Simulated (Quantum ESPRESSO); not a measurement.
# Bands by layer and vacuum level of bilayer GaS, part 2 of 2

Aim: the bands that angle-resolved photoemission would see on bilayer GaS, and the vacuum level.

Quantum ESPRESSO 7.5; DFT, PBEsol, plane waves, ultrasoft GBRV pseudopotentials, scalar-relativistic (the session's first sound run).

So far, gap on the k-mesh (eV): step 3 (relaxation) 1.87; step 4 (self-consistent run) 1.84; step 7 (with spin–orbit coupling: self-consistent run) 1.84.

### Step 8. With spin–orbit coupling: planar potential (continued)

From the valence-band maximum. Planar mean, electrostatic potential against z:

| z (Å) | planar mean, electrostatic potential (eV) |
| --- | --- |
| 0 | 5.83 |
| 1 | 5.83 |
| 2 | 5.83 |
| 3 | 5.83 |
| 4 | 5.83 |
| 5 | 5.82 |
| 6 | 5.60 |
| 7 | 0.749 |
| 8 | -9.98 |
| 9 | -6.63 |
| 10 | 2.43 |
| 11 | -7.54 |
| 12 | -10.7 |
| 13 | 1.84 |
| 14 | 4.55 |
| 15 | -9.54 |
| 16 | -8.67 |
| 17 | 0.263 |
| 18 | -1.14 |
| 19 | -8.32 |
| 20 | -7.39 |
| 21 | 5.03 |
| 22 | 5.79 |
| 23 | 5.83 |
| 24 | 5.83 |
| 25 | 5.83 |
| 26 | 5.83 |
| 27 | 5.83 |

### Step 9. With spin–orbit coupling

Contents of bands.in:

```
&control
  calculation = 'bands'
  prefix = 'pes'
  outdir = './tmp'
  pseudo_dir = './pp'
  verbosity = 'high'
/
&system
  ibrav = 0
  nat = 8
  ntyp = 2
  ecutwfc = 80.0
  ecutrho = 320.0
  occupations = 'smearing'
  nbnd = 98
  smearing = 'fd'
  degauss = 0.00147
  noncolin = .true.
  lspinorb = .true.
/
&electrons
  conv_thr = 4.8e-08
  mixing_beta = 0.3
  electron_maxstep = 120
  mixing_mode = 'local-TF'
  diago_full_acc = .true.
/
ATOMIC_SPECIES
S 32.0600 S.upf
Ga 69.7230 Ga.upf
CELL_PARAMETERS angstrom
 3.584999900 0.000000000 0.000000000
 -1.792499950 3.104699540 0.000000000
 0.000000000 0.000000000 27.400000080
ATOMIC_POSITIONS crystal
S 0.333333330 0.666666670 0.719914300
Ga 0.666666670 0.333333330 0.680746860
Ga 0.666666670 0.333333330 0.592277780
S 0.333333330 0.666666670 0.553255340
S 0.666666670 0.333333330 0.446744660
Ga 0.333333330 0.666666670 0.407722220
Ga 0.333333330 0.666666670 0.319253140
S 0.666666670 0.333333330 0.280085700
K_POINTS crystal
61
 0.33333333 0.33333333 0.00000000 1
 0.31666667 0.31666667 0.00000000 1
 0.30000000 0.30000000 0.00000000 1
 0.28333333 0.28333333 0.00000000 1
 0.26666667 0.26666667 0.00000000 1
 0.25000000 0.25000000 0.00000000 1
 ! [... 53 more points ...]
 0.34166667 0.31666667 0.00000000 1
 0.33333333 0.33333333 0.00000000 1
```

On the command line:

```
> OMP_NUM_THREADS=1 mpirun -n 4 pw.x -nk 4 -in bands.in > bands.out
```

Elapsed: 19 min, on 4 MPI ranks of Arm Neoverse V1, shared host.

The run was cut off at its time limit.

### Step 10. Other settings: self-consistent run: ecutrho = 240.0

This step: DFT, PBEsol, plane waves, ultrasoft GBRV pseudopotentials, scalar-relativistic; changed: ecutrho = 240.0 (Quantum ESPRESSO 7.5).

Some settings are changed to see whether the read-outs move.

Contents of scf.in:

```
&control
  calculation = 'scf'
  prefix = 'pes'
  outdir = './tmp'
  pseudo_dir = './pp'
  tprnfor = .true.
/
&system
  ibrav = 0
  nat = 8
  ntyp = 2
  ecutwfc = 40.0
  ecutrho = 240.0
  occupations = 'smearing'
  nbnd = 61
  smearing = 'fd'
  degauss = 0.00147
/
&electrons
  conv_thr = 4.8e-08
  mixing_beta = 0.3
  electron_maxstep = 120
  mixing_mode = 'local-TF'
/
ATOMIC_SPECIES
S 32.0600 s_pbesol_v1.4.uspp.F.UPF
Ga 69.7230 ga_pbesol_v1.4.uspp.F.UPF
CELL_PARAMETERS angstrom
 3.584999900 0.000000000 0.000000000
 -1.792499950 3.104699540 0.000000000
 0.000000000 0.000000000 27.400000080
ATOMIC_POSITIONS crystal
S 0.333333330 0.666666670 0.719914300
Ga 0.666666670 0.333333330 0.680746860
Ga 0.666666670 0.333333330 0.592277780
S 0.333333330 0.666666670 0.553255340
S 0.666666670 0.333333330 0.446744660
Ga 0.333333330 0.666666670 0.407722220
Ga 0.333333330 0.666666670 0.319253140
S 0.666666670 0.333333330 0.280085700
K_POINTS automatic
12 12 1 0 0 0
```

On the command line:

```
> OMP_NUM_THREADS=1 mpirun -n 4 pw.x -nk 4 -in scf.in > scf.out
```

It took 2.5 min on 4 MPI ranks; 10 min of CPU time.

Numbers from this step:

| Item | Value |
| --- | --- |
| free energy | -23896.9042 eV |
| Fermi energy | 1.969 eV |
| gap on the k-mesh | 1.839 eV |

Against step 4 (now other density grid), the gap on the k-mesh stays at 1.84 eV and the free energy stays within 0.05 meV an atom. The gap on the k-mesh moves by under 1 % between these two settings.

### Step 11. Other settings: planar potential: ecutrho = 240.0

Contents of pp.in:

```
&inputpp
  prefix = 'pes'
  outdir = './tmp'
  filplot = 'v.dat'
  plot_num = 11
/
```

Contents of average.in:

```
1
v.dat
1.0
400
3
3.779
```

On the command line:

```
> OMP_NUM_THREADS=1 pp.x -in pp.in > pp.out
> OMP_NUM_THREADS=1 average.x < average.in > average.out
```

It took 2.7 s on 1 MPI rank.

Numbers from this step:

```
ionisation potential, upper face : 5.826 eV
ionisation potential, lower face : 5.826 eV
```

From the valence-band maximum. Table of planar mean, electrostatic potential by z:

z (Å), planar mean, electrostatic potential (eV) and a bar from the least value:
```
        0        5.8 ##############################
        1        5.8 ##############################
        2        5.8 ##############################
        3        5.8 ##############################
        4        5.8 ##############################
        5        5.8 ##############################
        6        5.6 ##############################
        7        0.7 #####################
        8      -10.2 #
        9       -7.1 #######
       10        2.4 ########################
       11       -7.9 #####
       12      -10.8 
       13        1.8 #######################
       14        4.5 ############################
       15       -9.5 ##
       16       -9.1 ###
       17        0.2 ####################
       18       -1.4 #################
       19       -8.9 ###
       20       -7.5 ######
       21        5.0 #############################
       22        5.8 ##############################
       23        5.8 ##############################
       24        5.8 ##############################
       25        5.8 ##############################
       26        5.8 ##############################
       27        5.8 ##############################
```

### Step 12. Summary of results

```json
{
 "ionisation potential": "5.83 eV",
 "electron affinity (Kohn–Sham)": "3.99 eV"
}
```

In words: The valence top of bilayer GaS lies 5.83 eV below the vacuum and the lowest empty level 3.99 eV without spin–orbit coupling (5.83 and 3.99 eV with it). The gap on the path is indirect, from a point between K and Γ to M. The scalar-relativistic gap is 0.37 eV wider than in the crystal as given, the usual direction, since the bands that disperse along the stacking narrow in few sheets; relaxation of the sheet may add to it. The in-plane lattice is the parent's, not this functional's own, and band edges are sensitive to such strain. The affinity uses the Kohn–Sham gap, which is too small, so the true affinity is lower and the true ionisation potential usually higher.

[Logs are printed without paths, hosts, clocks, repeated set-up lines and the standing remarks that a program may print on its own settings, such as how far it seeks lower states.]

[Hosts, paths, dates, database ids (printed as entryN), source tags and the programs' standing remarks are cut or masked in the printed files.]

[Maps of the electrostatic potential energy from the unnamed code leave out the sawtooth potential of an applied field or a dipole correction, so their vacuum need not be flat; work functions include it.]
